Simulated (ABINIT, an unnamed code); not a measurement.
# Lattice dynamics of H (I4/mmm) in two programs, part 5 of 5

How does H (I4/mmm) vibrate, and is this structure a minimum?

ABINIT 10.8.3; DFT LDA, scalar-relativistic, plane waves, PseudoDojo norm-conserving pseudopotentials.

So far, lowest frequency on the path (cm⁻¹): step 8 (interpolated phonon bands) -205. Also highest frequency (cm⁻¹): step 8 4133.

### 11. A second program

A second program on the same cell, potentials, cutoff and meshes tests the implementation of the phonon response, not its convergence. Its field response is summed in its own way.

This step: DFT LDA, scalar-relativistic, plane waves, PseudoDojo norm-conserving pseudopotentials (unnamed code).

File input.yaml:

```yaml
crystal:
  lattice:
    - [-1.409912156, 1.409912156, 1.9276424302]
    - [1.409912156, -1.409912156, 1.9276424302]
    - [1.409912156, 1.409912156, -1.9276424302]
  atoms:
    - { symbol: H, position: [0.9001183123, 0.9001183123, 0.0] }
    - { symbol: H, position: [0.0998816877, 0.0998816877, 0.0] }
kpoints:
  mp_grid: { grid: [8, 8, 8] }
hamiltonian:
  xc: lda
  pseudopotentials: { kind: nc, accuracy: standard }
scf:
  occupations: { method: fixed }
output:
  eigenvalues: true
basis:
  ecutwfc: 843.553
phonons:
  method: dfpt
  dielectric: true
  rigid_motions: translations
  qmesh: [4, 4, 4]
  temperatures: { t_max: 1000, t_step: 50 }
  qpath:
    path:
      - [[0.0, 0.0, 0.0], [0.0, 0.0, 0.5], [0.25, 0.25, 0.25], [0.0, 0.5, 0.0], [0.0, 0.0, 0.0], [0.5, 0.5, -0.5], [0.38374303, 0.61625697, -0.38374303]]
      - [[-0.38374303, 0.38374303, 0.38374303], [0.0, 0.0, 0.0]]
      - [[0.0, 0.0, 0.5], [-0.26748606, 0.26748606, 0.5]]
      - [[0.5, 0.5, -0.26748606], [0.5, 0.5, -0.5]]
    npoints: 10
```

Launch:

```bash
> dft run input.yaml --threads 2 --pin off --max-ram 4096MiB --backend cpu --events-out ev --progress --plain --runs-dir out
```

What it wrote:

```text
Warning: basis.ecutwfc = 843.553 eV is below the records' recommended 1006.821291 eV, and the density's cutoff is lower with it unless basis.ecutrho_ratio is high enough to keep the records' density cutoff: compare with a run at a higher cutoff
Engine: dft, aarch64-unknown-linux-gnu
Pseudopotentials: kind: nc
Pseudopotential: H, nc, valence charge 1, recommended cutoff 1006.821291 eV (normal), H.nc.paw (PseudoDojo's, or run here from an input of PseudoDojo's; its table is named by hamiltonian.pseudopotentials.accuracy)
Functional definition: SPW92
  exchange = slater_x
  correlation = pw_c
Crystal: 2 atoms, lattice volume = 15.327 Å³
Basis set: ecut = 843.553 eV, 877 PW (Γ), exchange–correlation on 54×54×54 points (8 copies of the dense FFT grid, shifted against one another)
Bands: 5, of which v1, the nominal top of the filled ones, is band 1 counted from 1 (0 counted from 0)
Symmetry: 16 space group operations
k-points: 150 of 512 (irreducible under 2 space group operations, time reversal used)
Non-local potential: H, projectors of the file, l = 0: 2, l = 1: 1
Initial density: superposition of atomic densities (chi_scale 0.1, normalization cell)
Initial wavefunctions: pseudopotential atomic-orbital guess
Functional: x = slater, c = lda
SCF iter   1: F=—  HF=-31.557665 eV  |F-HF|=—  |Δ(HF+E_count)|=         —  Δρ=1.06e-1  dr2=1.25e0  ethr=3.10e-3  ⟨swp⟩=3.9  Hψ=6048  notcnv=0  defer=236
preconditioner: auto → none  [insulator: Δε(μ)=8.650 eV  Ē_g=19.708 eV  n_scr=0 (ndim 8)  ℏωp=13.4 eV  f_vac=0.000  ε∞_Penn≈1.5]
SCF iter   2: F=—  HF=-31.134428 eV  |F-HF|=—  |Δ(HF+E_count)|=   4.23e-1  Δρ=3.93e-2  dr2=1.75e-1  ethr=3.10e-3  ⟨swp⟩=3.1  Hψ=2425  notcnv=0  defer=294
SCF iter   3: F=—  HF=-31.064410 eV  |F-HF|=—  |Δ(HF+E_count)|=   7.00e-2  Δρ=1.19e-3  dr2=8.70e-5  ethr=3.10e-3  ⟨swp⟩=2.8  Hψ=1248  notcnv=0  defer=293
SCF iter   4: F=—  HF=-31.064403 eV  |F-HF|=—  |Δ(HF+E_count)|=   7.01e-6  Δρ=1.48e-4  dr2=2.88e-6  ethr=4.35e-6  ⟨swp⟩=2.7  Hψ=1142  notcnv=0  defer=298
SCF iter   5: F=—  HF=-31.064404 eV  |F-HF|=—  |Δ(HF+E_count)|=   5.77e-7  Δρ=1.07e-5  dr2=1.06e-8  ethr=1.44e-7  ⟨swp⟩=1.6  Hψ=847  notcnv=0  defer=86
SCF iter   6: F=—  HF=-31.064404 eV  |F-HF|=—  |Δ(HF+E_count)|=   4.32e-8  Δρ=1.24e-6  dr2=9.20e-11  ethr=5.00e-12  ⟨swp⟩=5.8  Hψ=4810  notcnv=0
SCF iter   7: F=-31.064404 eV  HF=-31.064404 eV  |F-HF|=1.73e-12  |Δ(HF+E_count)|=  1.46e-11  Δρ=1.99e-7  dr2=4.05e-12  ethr=4.60e-12  ⟨swp⟩=3.5  Hψ=2279  notcnv=0
SCF 1 converged in 7 iterations: F = -31.064404 eV  dr2 = 4.05e-12
NSCF: frozen V_eff on 2 k-points
DFPT response loops at Γ: preconditioner auto → none (the input reference at scf.mixing.eps_inf says where Resta's filter doesn't serve); β = 0.50; Broyden in place of MSR1
NSCF: frozen V_eff on 59 k-points
NSCF: frozen V_eff on 576 k-points
DFPT response loops at q = (0, 0, 0.25) (fractional): mixed as the last ones told, above
NSCF: frozen V_eff on 300 k-points
DFPT response loops at q = (0, 0, -0.5) (fractional): mixed as the last ones told, above
NSCF: frozen V_eff on 576 k-points
DFPT response loops at q = (0, 0.25, 0) (fractional): mixed as the last ones told, above
NSCF: frozen V_eff on 1024 k-points
DFPT response loops at q = (0, 0.25, 0.25) (fractional): mixed as the last ones told, above
NSCF: frozen V_eff on 300 k-points
DFPT response loops at q = (0, -0.5, 0) (fractional): mixed as the last ones told, above
NSCF: frozen V_eff on 1024 k-points
DFPT response loops at q = (0, -0.5, 0.25) (fractional): mixed as the last ones told, above
NSCF: frozen V_eff on 280 k-points
DFPT response loops at q = (0.25, 0.25, 0.25) (fractional): mixed as the last ones told, above
NSCF: frozen V_eff on 328 k-points
DFPT response loops at q = (0.25, 0.25, -0.25) (fractional): mixed as the last ones told, above
NSCF: frozen V_eff on 576 k-points
DFPT response loops at q = (0.25, -0.5, -0.5) (fractional): mixed as the last ones told, above
NSCF: frozen V_eff on 328 k-points
DFPT response loops at q = (0.25, -0.25, 0.25) (fractional): mixed as the last ones told, above
NSCF: frozen V_eff on 576 k-points
DFPT response loops at q = (0.25, -0.25, -0.5) (fractional): mixed as the last ones told, above
NSCF: frozen V_eff on 190 k-points
DFPT response loops at q = (-0.5, -0.5, -0.5) (fractional): mixed as the last ones told, above
SCF converged after 7 iterations
Free energy (F): -31.064404 eV
Harris-Foulkes:  -31.064404 eV  (|F-HF|=1.73e-12)
Internal energy: -31.064404 eV  (E = F + TS)
E sigma→0 (E₀):  -31.064404 eV
Fermi energy:    -6.126218 eV
--- Per-component energies (eV) ---
  E_band       = -15.724607
  E_kinetic    = 28.969522
  E_local      = -30.652595  (includes V_loc(G=0)·N_el)
  E_nonlocal   = -4.984640
  E_hartree    = 7.142057
  E_xc         = -17.872797
  E_vxc        = -23.341000  (∫ρ·V_xc dr)
  E_ewald      = -13.665951
  E_smearing   = -0.000000  (= −TS)
  E_closure    = -0.000000  (closes the sum)
  Σ components = -31.064404   (vs F -31.064404, Δ=0.00e0)
--- Band table (eV; the first three rows and the last of 150) ---
  k-point 0: bands = ["-10.9562", "10.4379", "12.9708", "21.2990", "21.2990"]
  k-point 1: bands = ["-10.5245", "9.2543", "11.8117", "18.6705", "19.6240"]
  k-point 2: bands = ["-9.3224", "7.0420", "9.8912", "15.9213", "16.6756"]
  k-point 149: bands = ["-6.1262", "1.6014", "9.4959", "12.2189", "12.2189"]
--- Phonons (Γ-DFPT): 2 representative perturbations + reference, on 150 of 512 k-points (Σ response iterations 7) ---
  k mesh reduced under 2 symmetry operations, with k and −k counted as one. Each operation leaves every solved perturbation unchanged. A smaller set is not considered because the run solves the response to a homogeneous field
  ASR residual: 3.555e-5 → 0.000e0 eV/Å²; symmetrization residual: 5.727e-8 eV/Å²
  ASR residual per site (eV/Å²): 3.55e-5 3.55e-5
  Γ frequencies (cm⁻¹): 0.00 0.00 0.00 216.86 216.86 4075.25
  ε∞ (high-frequency dielectric tensor):
        1.872368     0.000000     0.000000
        0.000000     1.872368     0.000000
        0.000000     0.000000     2.279103
  ε⁰ (static dielectric tensor: ions relaxed, cell fixed):
        1.872368     0.000000     0.000000
       -0.000000     1.872368     0.000000
        0.000000     0.000000     2.279103
  ε⁰ − ε∞ (ionic part):
        0.000000    -0.000000     0.000000
       -0.000000     0.000000     0.000000
        0.000000     0.000000     0.000000
  softest optical mode at Γ: 216.86 cm⁻¹; the repairs (sum rule, projections) moved no ω² at Γ by more than (3.11 cm⁻¹)²
  Born effective charges Z* (e; rows j = field, columns β = displacement):
    site 0:
         0.00000    0.00000    0.00000
         0.00000    0.00000   -0.00000
         0.00000    0.00000    0.00000
    site 1:
         0.00000    0.00000   -0.00000
         0.00000    0.00000    0.00000
         0.00000    0.00000    0.00000
  Z* charge neutrality: 6.427e-6 e pre-enforcement
  k-mesh period / interband length: 22.2 Å / 0.91 Å = 24.32 at k = (0.0000, -0.5000, 0.0000), direct gap 8.730 eV — 14 or more, which is no proof of convergence
  optical modes at Γ without the LO–TO term, one row a degenerate level:
      ω (cm⁻¹)  modes    IR ((D/Å)²/amu)
        216.86      2             0.0000
       4075.25      1             0.0000
  optical modes at Γ + LO–TO along q̂ = [1.0000, 0.0000, 0.0000]:
      ω (cm⁻¹)  modes    IR ((D/Å)²/amu)
        216.86      2             0.0000
       4075.25      1             0.0000
  optical modes at Γ + LO–TO along q̂ = [0.0000, 1.0000, 0.0000]:
      ω (cm⁻¹)  modes    IR ((D/Å)²/amu)
        216.86      2             0.0000
       4075.25      1             0.0000
  optical modes at Γ + LO–TO along q̂ = [0.0000, 0.0000, 1.0000]:
      ω (cm⁻¹)  modes    IR ((D/Å)²/amu)
        216.86      2             0.0000
       4075.25      1             0.0000
--- Phonons (arbitrary-q DFPT): 13 irreducible q on the 4×4×4 mesh ---
  q = [0.0000, 0.0000, 0.0000] (star 1, of the zone-centre solve; hermiticity 1.98e-9, symmetrization 9.89e-10): -0.00 0.00 0.00 216.86 216.86 4075.25
  q = [0.0000, 0.0000, 0.2500] (star 4, 2 solved perturbations in 452 linear systems a pass and spin channel, the states on 288 of 512 k-point pairs; hermiticity 3.42e-9, symmetrization 5.16e-16): 34.13 187.16 201.48 236.32 272.63 4087.77
  q = [0.0000, 0.0000, -0.5000] (star 2, 2 solved perturbations in 245 linear systems a pass and spin channel, the states on 150 of 512 k-point pairs; hermiticity 6.08e-16, symmetrization 5.14e-16): -204.83 256.86 269.95 320.55 327.89 4100.30
  q = [0.0000, 0.2500, 0.0000] (star 8, 3 solved perturbations on 288 of 512 k-point pairs; hermiticity 2.35e-9, symmetrization 8.56e-16): 136.02 137.58 163.81 241.34 259.07 4088.18
  q = [0.0000, 0.2500, 0.2500] (star 16, 3 solved perturbations on 512 of 512 k-point pairs: no pair is spared here; hermiticity 2.60e-9, symmetrization 4.54e-16): -85.74 225.04 245.59 267.15 314.84 4100.21
  q = [0.0000, -0.5000, 0.0000] (star 4, 3 solved perturbations on 150 of 512 k-point pairs; hermiticity 2.67e-9, symmetrization 7.27e-16): 82.14 191.87 192.51 282.33 332.87 4100.03
  q = [0.0000, -0.5000, 0.2500] (star 8, 2 solved perturbations in 800 linear systems a pass and spin channel, the states on 512 of 512 k-point pairs; hermiticity 4.44e-9, symmetrization 4.55e-16): 141.52 185.65 211.82 244.31 300.33 4100.95
  q = [0.2500, 0.2500, 0.2500] (star 2, 2 solved perturbations in 227 linear systems a pass and spin channel, the states on 140 of 512 k-point pairs; hermiticity 1.07e-9, symmetrization 5.85e-16): 180.65 180.65 257.44 289.46 289.46 4099.34
  q = [0.2500, 0.2500, -0.2500] (star 2, 2 solved perturbations in 264 linear systems a pass and spin channel, the states on 164 of 512 k-point pairs; hermiticity 5.44e-9, symmetrization 5.49e-16): 89.45 89.45 195.75 195.75 251.75 4105.44
  q = [0.2500, -0.5000, -0.5000] (star 8, 3 solved perturbations on 288 of 512 k-point pairs; hermiticity 4.07e-9, symmetrization 7.39e-16): -120.96 87.19 233.15 252.97 324.34 4116.93
  q = [0.2500, -0.2500, 0.2500] (star 4, 3 solved perturbations on 164 of 512 k-point pairs; hermiticity 1.58e-9, symmetrization 4.54e-16): 63.78 166.51 186.09 262.92 294.45 4101.48
  q = [0.2500, -0.2500, -0.5000] (star 4, 2 solved perturbations in 452 linear systems a pass and spin channel, the states on 288 of 512 k-point pairs; hermiticity 1.02e-9, symmetrization 5.06e-16): -197.23 177.67 255.38 297.61 307.81 4115.80
  q = [-0.5000, -0.5000, -0.5000] (star 1, 2 solved perturbations in 154 linear systems a pass and spin channel, the states on 95 of 512 k-point pairs; hermiticity 1.10e-15, symmetrization 1.06e-15): -189.56 -189.56 269.96 269.96 341.72 4133.16
  sum rule: each row above includes the acoustic sum rule's correction from the zone centre's row sums; it moved no ω² by more than (3.10 cm⁻¹)²
  mesh force constants: q→R imaginary residual 0.00e0; ASR residual 3.555e-5 → 0.000e0 eV/Å²; symmetrization residual 1.421e-14 eV/Å²
  interpolated dispersion: 94 rows × 6 modes
  density of states and harmonic sums: on the 28×28×32 q-mesh, interpolated from the force constants of a 4×4×4 supercell (no non-analytic term)
  largest difference from the sums on the solved wave vectors: F 1.10e-3 eV, S 2.10e-6 and C_V 1.75e-6 eV/K
  zero-point energy: 0.316658 eV/cell   skipped modes (ω ≤ 0): 3310, of them read as no rigid motion or as one in doubt: 3307 (5.299e-1 modes/cell left out, lowest -204.83 cm⁻¹)   left out of the sums: 8.83e-2 of the cell's modes: C_V's classical limit lies that fraction below 3 k_B per atom; for a crystal, a wire or a layer, F and S can be off by more, and a phonons.interpolated_qmesh denser along its periods is the remedy for the sampling
```

Wall time 47 s (2 threads of Arm Neoverse V2, shared host); peak memory 0.41 GiB.

This step gave:

```yaml
sum_rule_residual_before_enforcement: 3.55e-5 eV/Å²
miss_of_the_charge_sum_rule: 6.43e-6 e
lowest_frequency_on_the_path: -204.8 cm⁻¹
share_of_modes_beyond_3i_cm_minus1_on_the_dense_interpolated_mesh: 0.0885
lowest_optical_zone_centre_mode: 216.9 cm⁻¹
lowest_mode_on_the_q_mesh_acoustic_ones_at_the_zone_centre_apart: -204.8 cm⁻¹
```

### 12. Side by side: ABINIT PseudoDojo and the unnamed code, PseudoDojo

Worked out from the results:

| Property | Result |
| --- | --- |
| root-mean-square difference | 0.19 cm⁻¹ |
| largest difference | 0.82 cm⁻¹ |
| root-mean-square difference on the path | 0.2 cm⁻¹ |
| largest difference on the path | 1.2 cm⁻¹ |

The 12 of 75 modes that differ most. Frequencies side by side:

| q (reciprocal lattice) | mode | ABINIT PseudoDojo (cm⁻¹) | unnamed code, PseudoDojo (cm⁻¹) |
| --- | --- | --- | --- |
| 0.5 0 0 | 1 | 82.46 | 82.14 |
| 0.5 0.25 0 | 1 | -85.41 | -85.74 |
| -0.25 0.25 0 | 1 | 34.95 | 34.13 |
| 0.5 0.5 0 | 2 | 257.1 | 256.9 |
| 0.25 0.25 0.25 | 4 | 289.7 | 289.5 |
| 0.25 0.25 0.25 | 5 | 289.7 | 289.5 |
| -0.25 0.25 0.25 | 1 | 64.2 | 63.78 |
| -0.25 0.25 0.25 | 2 | 166.7 | 166.5 |
| -0.25 0.5 0.25 | 1 | -120.7 | -121 |
| -0.25 0.5 0.25 | 2 | 87.55 | 87.19 |
| -0.25 -0.25 0.25 | 1 | 89.74 | 89.45 |
| -0.25 -0.25 0.25 | 2 | 89.74 | 89.45 |

The two runs side by side. Further quantities:

| quantity | ABINIT PseudoDojo | unnamed code, PseudoDojo |
| --- | --- | --- |
| mean ε∞ | 2.008 | 2.008 |
| largest Born charge in size (e; the first before, the second after the charge sum rule) | 0 | 0 |

The interpolated bands of the two lie on top of each other.

At the solved wavevectors the largest difference (acoustic modes at Γ apart) is 0.02 % of the highest mode, but 2 % of the mode at 35 cm⁻¹ on which it sits.

### 13. Results

* space group after relaxation: I4/mmm
* volume per atom: 7.66 Å³
* highest optical zone-centre mode (no LO-TO term): 4075 cm⁻¹
* lowest optical zone-centre mode: 217.0 cm⁻¹
* mean high-frequency dielectric constant: 2.01
* q mesh: 4×4×4
* lowest mode on the q mesh (acoustic ones at the zone centre apart): -204.7 cm⁻¹
* imaginary modes on the q mesh: yes
* largest difference from the unnamed code, PseudoDojo: 0.82 cm⁻¹

**Reading.** H (I4/mmm) is unstable: a mode solved on the 4×4×4 mesh is imaginary, 205i cm⁻¹; its spectrum reaches 4133 cm⁻¹. At the LDA level the optical modes of H (I4/mmm) at the zone centre run from 217 to 4075 cm⁻¹. The most unstable solved mode lies at q = (0.5, 0.5, 0), on the zone boundary, so the distortion that it points to doubles the cell. ABINIT PseudoDojo and the unnamed code, PseudoDojo agree to 0.82 cm⁻¹ (0.02 % of the highest mode compared) on all solved modes but the acoustic ones at Γ. These are harmonic frequencies at zero temperature: anharmonic shifts and linewidths and thermal expansion are left out. The unnamed code warns that the cutoff lies 16 % under the one recommended for these files; agreement at one cutoff is not convergence. The structure comes from a database and need not be the phase that is stable at ambient conditions.

[Host names and launcher messages were left out of these logs when they were recorded.]

[Logs are printed without paths, hosts, clocks, repeated set-up lines and the standing remarks that a program may print on its own settings, such as how far it seeks lower states.]

[Hosts, paths, dates, database ids (printed as entryN), source tags and the programs' standing remarks are cut or masked in the printed files.]
